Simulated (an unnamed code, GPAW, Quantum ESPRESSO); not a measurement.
## Simulated XPS, UPS and emission spectra of BeS

What would valence photoemission of BeS look like, and what sets its shape?

Program: unnamed code, Quantum ESPRESSO 7.5 and GPAW 26.7.0. Level of theory: DFT, PBEsol, plane-wave PAW, default files, scalar-relativistic, in the first sound run; inputs show where later runs differ. Results are calculated unless marked as measured.

The database entry behind the starting cell differs from later determinations by our own check (0.1 to 0.3 % short, probably kX units), so it need not match the best structure at ambient conditions.

## (1) Set-up

It takes space group F-43m (No. 216, cubic). Conventional cell: a = 4.850 Å, b = 4.850 Å, c = 4.850 Å, α = 90.00°, β = 90.00°, γ = 90.00°. S has 4 Be at 2.10 Å nearest. Nearest to Be lie 4 S at 2.10 Å. Farther neighbours and most contacts between anions are not listed.

As a file:

```cif
data_structure
_symmetry_space_group_name_H-M 'P 1'
_symmetry_Int_Tables_number 1
_cell_length_a 3.4295
_cell_length_b 3.4295
_cell_length_c 3.4295
_cell_angle_alpha 60.000
_cell_angle_beta 60.000
_cell_angle_gamma 60.000
_cell_volume 28.52
loop_
_atom_site_label
_atom_site_type_symbol
_atom_site_fract_x
_atom_site_fract_y
_atom_site_fract_z
_atom_site_occupancy
S1 S 0.75000 0.75000 0.75000 1
Be2 Be 0.00000 0.00000 0.00000 1
```

## (2) Self-consistent run, DOS and bands

First the ground state, then the DOS by atom and shell, which the cross sections turn into spectra. The DOS is taken on a denser mesh than the density.

input.yaml reads:

```yaml
crystal:
  lattice:
    - [0.0, 2.425, 2.425]
    - [2.425, 0.0, 2.425]
    - [2.425, 2.425, 0.0]
  atoms:
    - { symbol: S, position: [0.75, 0.75, 0.75] }
    - { symbol: Be, position: [0.0, 0.0, 0.0] }
kpoints:
  mp_grid: { grid: [10, 10, 10] }
  band_path:
    path:
      - [[0.0, 0.0, 0.0], [-0.5, -0.5, 0.0], [-0.375, -0.375, 0.25]]
      - [[-0.375, 0.0, 0.375], [0.0, 0.0, 0.0], [0.0, 0.0, 0.5], [-0.5, -0.25, 0.25], [-0.5, -0.5, 0.0]]
    npoints: 15
scf:
  occupations: { method: fermi_dirac, width: 0.02 }
  n_extra_bands: 8
hamiltonian:
  xc: pbesol
  pseudopotentials: { kind: paw }
output:
  forces: true
  stress: true
  dos:
    projected: true
    de: 0.05
    e_range: [-36, 12]
    nscf_kmesh: { grid: [18, 18, 18] }
  fatbands: true
```

Launch:

```
> dft run input.yaml --threads 4 --pin off --max-ram 8192MiB --backend cpu --events-out ev --progress --plain --runs-dir out
```

Numbers of over 12 decimals in the logs are rounded to 6 here.

The log of the run:

```text
scf.n_extra_bands = 8 over 4 filled bands (N_el = 8.0): the run solves 12 bands
Engine: dft, x86_64-unknown-linux-gnu
Pseudopotentials: kind: paw
Pseudopotential: S, paw, valence charge 6, recommended cutoff 420 eV (normal), S.paw
Pseudopotential: Be, paw, valence charge 2, recommended cutoff 420 eV (normal), Be.paw
Functional definition: PBEsol
  exchange = pbesol_x
  correlation = pbesol_c
Crystal: 2 atoms, lattice volume = 28.521 Å³
Basis set: ecut = 420 eV, 537 PW (Γ), exchange–correlation on 48×48×48 points (8 copies of the dense FFT grid, shifted against one another)
Bands: 12, of which v1, the nominal top of the filled ones, is band 4 counted from 1 (3 counted from 0)
Symmetry: 24 space group operations
Space group: F-43m (ITA 216), of the structure as read, at distance tolerance 3.1e-5 Å
k-points: 47 of 1000 (time reversal used)
Non-local potential: S, projectors of the file, l = 0: 2, l = 1: 2, l = 2: 2
Non-local potential: Be, projectors of the file, l = 0: 2, l = 1: 2, l = 2: 1
PAW form: soft (Blöchl's): semilocal exchange-correlation on the pseudo side does not see the compensation charge
PAW frozen core: S, regenerated for the run's functional, and the local potential with it (the file was generated under x = pbe(κ = 0.804, μ = 0.219515), c = pbe(β = 0.066725))
PAW frozen core: Be, regenerated for the run's functional, and the local potential with it (the file was generated under x = pbe(κ = 0.804, μ = 0.219515), c = pbe(β = 0.066725))
PAW one-centre angular grid: S, 110 points (default); XC on 64 Gauss nodes
PAW one-centre angular grid: Be, 110 points (default); XC on 64 Gauss nodes
Initial density: superposition of atomic densities (neutral atoms: chi_scale 0, normalization atom), corrected by the library's trained network
Initial wavefunctions: pseudopotential atomic-orbital guess
Functional: x = pbesol(κ = 0.804, μ = 0.123457), c = pbesol(β = 0.046)
SCF iter   1: F=—  HF=-977.444973 eV  |F-HF|=—  |Δ(HF+E_count)|=         —  Δρ=3.48e-3  dr2=4.76e-3  ethr=1.77e-3  ⟨swp⟩=5.5  Hψ=3863  notcnv=0  defer=1
preconditioner: auto → none  [insulator: Δε(μ)=2.883 eV  Ē_g=16.473 eV  σ=0.020 eV  W_gap=1.00  n_scr=0 (ndim 8)  ℏωp=19.7 eV  f_vac=0.000  D(μ)=0.00/eV (n_scr^D=0)  ε∞_Penn≈2.4]
SCF iter   2: F=—  HF=-977.443571 eV  |F-HF|=—  |Δ(HF+E_count)|=   1.40e-3  Δρ=1.16e-3  dr2=4.18e-4  ethr=5.94e-5  ⟨swp⟩=2.1  Hψ=1167  notcnv=0  defer=149
SCF iter   3: F=—  HF=-977.443639 eV  |F-HF|=—  |Δ(HF+E_count)|=   6.82e-5  Δρ=2.79e-4  dr2=1.55e-5  ethr=5.22e-6  ⟨swp⟩=2.0  Hψ=598  notcnv=0  defer=149
SCF iter   4: F=—  HF=-977.443670 eV  |F-HF|=—  |Δ(HF+E_count)|=   3.01e-5  Δρ=4.22e-5  dr2=2.30e-7  ethr=1.94e-7  ⟨swp⟩=2.0  Hψ=563  notcnv=0  defer=149
iter 5 did not close the SCF: its close was put off for the readings that it lacked (scf_convergence_deferred on its scf_iter line)
SCF iter   5: F=-977.443670 eV  HF=-977.443670 eV  |F-HF|=8.56e-10  |Δ(HF+E_count)|=   3.22e-7  Δρ=3.40e-6  dr2=1.59e-9  ethr=2.88e-9  ⟨swp⟩=2.4  Hψ=548  notcnv=0  defer=149
SCF iter   6: F=-977.443670 eV  HF=-977.443670 eV  |F-HF|=1.31e-10  |Δ(HF+E_count)|=   1.33e-9  Δρ=8.01e-7  dr2=2.07e-10  ethr=1.99e-11  ⟨swp⟩=5.0  Hψ=2625  notcnv=0
SCF 1 converged in 6 iterations: F = -977.443670 eV  dr2 = 2.07e-10
  greatest PAW one-centre occupation: 0.845 electrons in one spin orbital (limit 2), on the S atom at site 0 (counted from 0), in its partial waves of l = 0
NSCF: frozen V_eff on 92 k-points
NSCF: frozen V_eff on 195 k-points
SCF converged after 6 iterations
Free energy (F): -977.443670 eV
Harris-Foulkes:  -977.443670 eV  (|F-HF|=1.31e-10)
Internal energy: -977.443670 eV  (E = F + TS)
E sigma→0 (E₀):  -977.443670 eV
Fermi energy:    6.763945 eV
--- Per-component energies (eV) ---
  E_band       = 0.973955
  E_kinetic    = 127.936385
  E_local      = -115.145331  (includes V_loc(G=0)·N_el)
  E_nonlocal   = 32.897409
  E_hartree    = 35.163000
  E_xc         = -116.078792
  E_vxc        = -108.667175  (∫ρ·V_xc dr)
  E_paw        = -641.467433  (= ΣΔE_a)
  E_vpaw       = -6.373266  (= ΣTr[D̂ρ^β])
  E_aug_tail   = 0.000001  (compensation charges beyond the density's cutoff)
  E_ewald      = -300.820390
  E_core_change = 0.071481  (= ΣΔE_core)
  E_smearing   = -0.000000  (= −TS)
  E_closure    = 0.000000  (closes the sum)
  Σ components = -977.443670   (vs F -977.443670, Δ=0.00e0)
--- Forces (eV/Å), atoms counted from 1 ---
  atom   1  S     -0.00000000     0.00000000    -0.00000000
  atom   2  Be    -0.00000000     0.00000000     0.00000000
  max |Σ_I F_I| component: 3.19e-16 eV/Å
--- Stress (GPa, compression-positive) ---
       -0.713263      -0.000000      -0.000000
       -0.000000      -0.713263       0.000000
       -0.000000       0.000000      -0.713263
  P = ⅓ Tr σ = -0.7133 GPa (-7.133 kbar)
--- Band table (eV; the first three rows and the last of 47) ---
  k-point 0: bands = [-8.4116, 5.3014, 5.3014, 5.3014, 10.8843, 10.8843, 10.8843, 11.0070, ... 4 higher]
  k-point 1: bands = [-8.2963, 4.4622, 5.1669, 5.1669, 10.7911, 11.1251, 11.1251, 11.9453, ... 4 higher]
  k-point 2: bands = [-7.9671, 2.8046, 4.8619, 4.8619, 10.7520, 11.6065, 11.6065, 13.6173, ... 4 higher]
  k-point 46: bands = [-6.1791, 0.8314, 1.6042, 1.9568, 10.9691, 12.4768, 14.3632, 14.9106, ... 4 higher]
```

Elapsed: 1.6 s, on 4 threads of AMD EPYC 7B13 (Zen 3), shared host; peak memory 0.35 GiB.

Reading the cycles: dr2 is the Hartree energy of the density residual (eV), the measure of convergence; HF is the Harris–Foulkes estimate of the energy, which meets the free energy F at convergence.

Numbers from this step:

- free energy: -977.4437 eV
- Fermi energy: 6.764 eV
- symmetry operations: 24
- pressure: -0.7133 GPa
- gap on the k-mesh: 2.925 eV
- zero of energy: valence-band maximum
- share of occupied states in no projected shell: 0.0391 of the occupied states in the window
- gap on the path: 2.925 eV
- least direct gap on the path: 5.532 eV
- valence top on path: 0 eV

Electronic bands along the path, in eV, zero at the valence-band maximum; v1 is the highest filled band, c1 the lowest empty one:

```csv
point,v4,v3,v2,v1,c1,c2,c3,c4
Γ,-13.71,0.00,0.00,0.00,5.58,5.58,5.58,5.71
0.53 of the way,-12.71,-3.00,-1.76,-1.76,4.20,6.23,8.94,8.94
X,-11.53,-5.07,-2.67,-2.67,2.92,4.78,12.68,12.68
0.53 of the way,-11.52,-4.92,-3.30,-2.54,3.51,5.50,11.84,12.15
U,-11.54,-4.59,-4.16,-2.21,4.20,7.38,10.46,11.26
jump to K,-11.54,-4.59,-4.16,-2.21,4.20,7.38,10.46,11.26
0.47 of the way,-12.62,-3.80,-2.37,-0.69,6.17,6.98,7.31,8.60
Γ,-13.71,0.00,0.00,0.00,5.58,5.58,5.58,5.71
0.53 of the way,-12.96,-3.62,-0.65,-0.65,5.42,6.51,6.51,9.38
L,-12.08,-5.86,-1.04,-1.04,5.36,6.45,6.45,10.98
0.47 of the way,-11.83,-5.39,-2.65,-1.76,5.95,6.40,8.75,10.45
W,-11.47,-4.28,-3.93,-3.40,6.31,7.93,8.32,8.78
0.47 of the way,-11.50,-4.79,-3.22,-3.11,4.33,5.96,10.79,11.11
X,-11.53,-5.07,-2.67,-2.67,2.92,4.78,12.68,12.68
```

Of the projections kept (S s, S p, Be s, not projected), the largest for each band there; the rest of the weight can lie on other orbitals:

```csv
point,v4,v3,v2,v1,c1,c2,c3,c4
Γ,S s 0.55,S p 0.96,S p 0.96,S p 0.96,not projected 0.96,not projected 0.96,not projected 0.96,Be s 0.55
X,S s 0.98,S p 0.79,S p 0.94,S p 0.94,not projected 0.99,Be s 0.44,not projected 0.95,not projected 0.95
U,S s 0.98,S p 0.77,S p 0.93,S p 0.94,not projected 0.86,not projected 0.65,not projected 0.94,not projected 0.61
K,S s 0.98,S p 0.77,S p 0.93,S p 0.94,not projected 0.86,not projected 0.65,not projected 0.94,not projected 0.61
Γ,S s 0.55,S p 0.96,S p 0.96,S p 0.96,not projected 0.96,not projected 0.96,not projected 0.96,Be s 0.55
L,S s 0.87,S p 0.85,S p 0.93,S p 0.93,Be s 0.51,not projected 0.95,not projected 0.95,not projected 0.90
```

The electronic bands as a text plot (rows in eV, shown from -8.0 to 5.7 only):

```
    5.4 |+++     ++    +     +     +++++++++++++++++        + +
    4.8 |   ++     ++++    ++                                  ++
    4.3 |     ++         ++                                  +
    3.7 |       +++     +                                     +
    3.1 |          +++++                                       ++
    2.6 |
    2.0 |
    1.4 |
    0.9 |
    0.3 |
   -0.3 |***                     ************
   -0.9 |  ***                ***  **    *   ******
   -1.4 |    **             **   ***               ***
   -2.0 |      ***       ***      *       *         * **
   -2.6 |     *   *******      ***         *         *  *      **
   -3.1 |      *       *      *             *         ** ******
   -3.7 |       **      *   **  *                       *****
   -4.3 |         *      ***  **             *           ****
   -4.9 |          ******* ***                *        **    ****
   -5.4 |                                      **   ***
   -6.0 |                                        ***
   -6.6 |
   -7.1 |
   -7.7 |
         Γ           X  U|K            Γ         L        W     X
```

The DOS has structure finer than the step of the table below, so its rows give means over 1 eV, whole bins alone (the curve runs from -15.2 to 13.4 eV). Peaks (eV: height): total -11.6: 2.47, -4.8: 2.36, 5.5: 2.18, 6.4: 2.07; S 3p -4.8: 1.91, -2.6: 1.45; S 3s -11.6: 2.40; Be 2s -4.8: 0.358, 5.5: 0.417, 6.9: 0.280, 8.5: 0.246; Be 2p* 5.5: 1.54, 6.4: 1.68, 10.1: 0.935, 10.7: 1.03.

* holds the states left over by the projection beside any projected weight of its own. The DOS by E, zero at the valence-band maximum; means over each step; values in states/eV/cell:

```csv
E (eV),total,S 3p,S 3s,Be 2s,Be 2p*
-14,0.0268,1.8e-4,0.0154,0.0112,0
-13,0.434,0.0107,0.296,0.126,0
-12,1.47,0.0215,1.30,0.132,0.00963
-11,0.0687,1.7e-4,0.0669,7.5e-4,8.7e-4
-10,0,0,0,0,0
-9,0,0,0,0,0
-8,0,0,0,0,0
-7,0,0,0,0,0
-6,0.0957,0.0807,9.5e-4,0.0124,0.00167
-5,1.18,0.961,0.0300,0.167,0.0230
-4,0.768,0.640,0.0357,0.0676,0.0247
-3,1.20,1.06,0.0238,0.0520,0.0659
-2,1.52,1.37,0.0145,0.0237,0.104
-1,1.08,0.994,0.00563,0.00586,0.0744
0,0.156,0.146,4.5e-4,2.8e-4,0.00895
1,0,0,0,0,0
2,0,0,0,0,0
3,0.0466,4.3e-4,4.4e-4,2.9e-4,0.0454
4,0.291,0.00707,0.00277,0.0102,0.271
5,0.867,0.0375,0.0182,0.0932,0.718
6,1.48,0.0870,0.0459,0.207,1.14
7,1.62,0.118,0.0370,0.189,1.27
8,1.10,0.0976,0.0321,0.182,0.792
9,1.04,0.0973,0.0191,0.194,0.734
10,0.922,0.0584,0.00799,0.101,0.754
11,1.02,0.0439,0.00926,0.0774,0.886
12,0.903,0.0297,0.00643,0.0560,0.811
```

This run's widths, added to any smearing of the DOS itself: Gaussian 0.45 eV, Lorentzian 0.05 eV. The intensity by binding energy, zero at the valence-band maximum; values in % of the maximum within 13 eV:

```csv
binding energy (eV),21.2 eV,100 eV,1486.7 eV,5950 eV,9251.7 eV
-1,0.360,0.303,0.0702,0.0217,0.0166
0,8.43,6.94,1.48,0.329,0.209
1,72.2,59.2,12.7,2.91,1.89
2,97.6,80.3,17.5,4.38,3.01
3,75.2,62.6,14.2,4.22,3.17
4,46.6,40.2,10.1,3.96,3.32
5,73.1,60.9,13.7,4.37,3.38
6,4.04,3.35,0.740,0.216,0.161
7,0.304,0.290,0.0935,0.0538,0.0496
8,0.156,0.189,0.0863,0.0657,0.0636
9,0.0989,0.188,0.122,0.108,0.107
10,0.0692,0.310,0.261,0.252,0.251
11,-,2.76,2.77,2.76,2.76
12,-,89.5,87.6,87.5,87.4
13,-,23.0,19.8,19.6,19.5
14,-,0.887,0.738,0.725,0.723
15,-,0.149,0.126,0.122,0.122
```

Maxima picked by a test of local sharpness, so broad peaks and shoulders can be missing; peaks within 0.45 eV of a curve's cut are left out. Valence peaks, by row:

```csv
photon energy (eV),binding energy (eV),height (% of the maximum within 13 eV),main shell,its share (%)
21.2,4.732,98.77,S 3p,88.37
21.2,2.332,100,S 3p,95.91
100,11.78,100,S 3s,95.79
100,4.732,82.69,S 3p,88.22
100,2.382,82.48,S 3p,97.13
1487,11.78,100,S 3s,99.45
1487,4.732,19.06,S 3p,80.43
1487,2.382,18.15,S 3p,92.78
5950,11.78,100,S 3s,99.83
5950,4.682,6.535,S 3s,48.41
9252,11.78,100,S 3s,99.88
9252,4.682,5.223,S 3s,60.6
```

The intensity has structure finer than the step of the table below, so its rows give means over 0.5 eV, whole bins alone (the curve runs from -15.2 to 1.44 eV). Peaks (eV: height): S K-beta -4.76: 74.4, -2.16: 100.0; S L2,3 -11.76: 99.2.

Shapes are the site's partial DOS without matrix elements, which overweights lines from ligand s bands. Table of intensity by emission energy less the core level's binding energy, zero at the valence-band maximum; means over each step; values in % of the unpolarised maximum:

```csv
emission energy less the core level's binding energy (eV),S K-beta,"S L2,3"
-14.5,0.380,0.195
-14.0,0.477,0.694
-13.5,0.731,7.01
-13.0,1.22,18.0
-12.5,1.74,36.9
-12.0,1.87,80.6
-11.5,1.28,60.4
-11.0,0.895,2.44
-10.5,0.875,0.496
-10.0,0.963,0.249
-9.5,1.11,0.153
-9.0,1.32,0.105
-8.5,1.62,0.0772
-8.0,2.05,0.0602
-7.5,2.72,0.0495
-7.0,3.89,0.0432
-6.5,6.39,0.0417
-6.0,14.1,0.0743
-5.5,33.9,0.444
-5.0,62.6,1.72
-4.5,68.1,2.93
-4.0,58.8,2.16
-3.5,67.0,1.78
-3.0,81.4,1.48
-2.5,96.7,1.19
-2.0,99.0,0.903
-1.5,92.6,0.617
-1.0,72.8,0.356
-0.5,43.4,0.150
0.0,19.8,0.0312
0.5,8.41,0.0113
1.0,4.82,0.00904
```

Sums over each group's atoms; left-over states aren't shared out by site. Site centres, by row:

```csv
group,element,shell,occupied states,centre of occupied part (eV),centre up to the window's top (eV)
S1,S,3s,1.793,-11.55,-9.774
S1,S,3p,5.29,-2.851,-1.726
Be2,Be,2s,0.5989,-7.943,2.685
```

Shapes are the site's partial DOS without matrix elements, which overweights lines from ligand s bands. Emission peaks, by row:

```csv
line,energy (eV),height (%)
S K-beta,-4.732,74.76
S K-beta,-2.182,100
"S L2,3",-11.73,100
```

Recipe: projected DOS times atomic cross section and asymmetry factor (linear light, 0° from the polarisation), occupied states only, Fermi edge at 20 K, a Lorentzian width of 0.05 eV growing by 0 eV per eV of binding energy, and a resolution of 0.45 eV. Curves are cut 10 eV under the photon energy, above any shell that the free atom's threshold puts out of reach, or at the lower edge of the window: 10.7 eV at 21.2 eV, 15.2 eV at 100 eV, 15.2 eV at 1486.7 eV, 15.2 eV at 5950 eV and 15.2 eV at 9251.7 eV. A star in tables and legends marks shells that hold the states left over by the projection (3.9 % of the filled ones), a stand-in for orbitals that the files don't project on. Matrix elements of the solid and inelastic losses aren't modelled, nor non-dipole terms, which matter above 3 keV.

Share of each shell in the spectrum's area (%), by photon energy:

```csv
shell,21.2 eV,100 eV,1486.7 eV,5950 eV,9251.7 eV
S 3s,0.0,26.1,64.3,89.6,93.4
S 3p,94.0,69.7,34.7,9.9,6.1
Be 2s,4.0,4.0,1.0,0.5,0.4
Be 2p*,2.0,0.1,0.0,0.0,0.0
```

Cross sections used, in Mb an electron:

```csv
shell,21.2 eV,100 eV,1486.7 eV,5950 eV,9251.7 eV
S 3s,-,0.12,9.8e-4,3.4e-5,1.0e-5
S 3p,1.1,0.13,2.5e-4,2.5e-6,5.0e-7
Be 2s,0.70,0.054,4.6e-5,6.0e-7,1.4e-7
Be 2p*,0.45,0.0054,3.4e-7,1.1e-9,1.8e-10
```

At this level the gap is 2.92 eV on the path.

(Continued in part 2 of 8.)

[Logs are printed without paths, hosts, clocks, repeated set-up lines and the standing remarks that a program may print on its own settings, such as how far it seeks lower states.]

[Hosts, paths, dates, database ids (printed as entryN), source tags and the programs' standing remarks are cut or masked in the printed files.]

[Maps of the electrostatic potential energy from the unnamed code leave out the sawtooth potential of an applied field or a dipole correction, so their vacuum need not be flat; work functions include it.]

[Peak lists hold at most the 14 tallest peaks of each spectrum; further lines can be left out.]
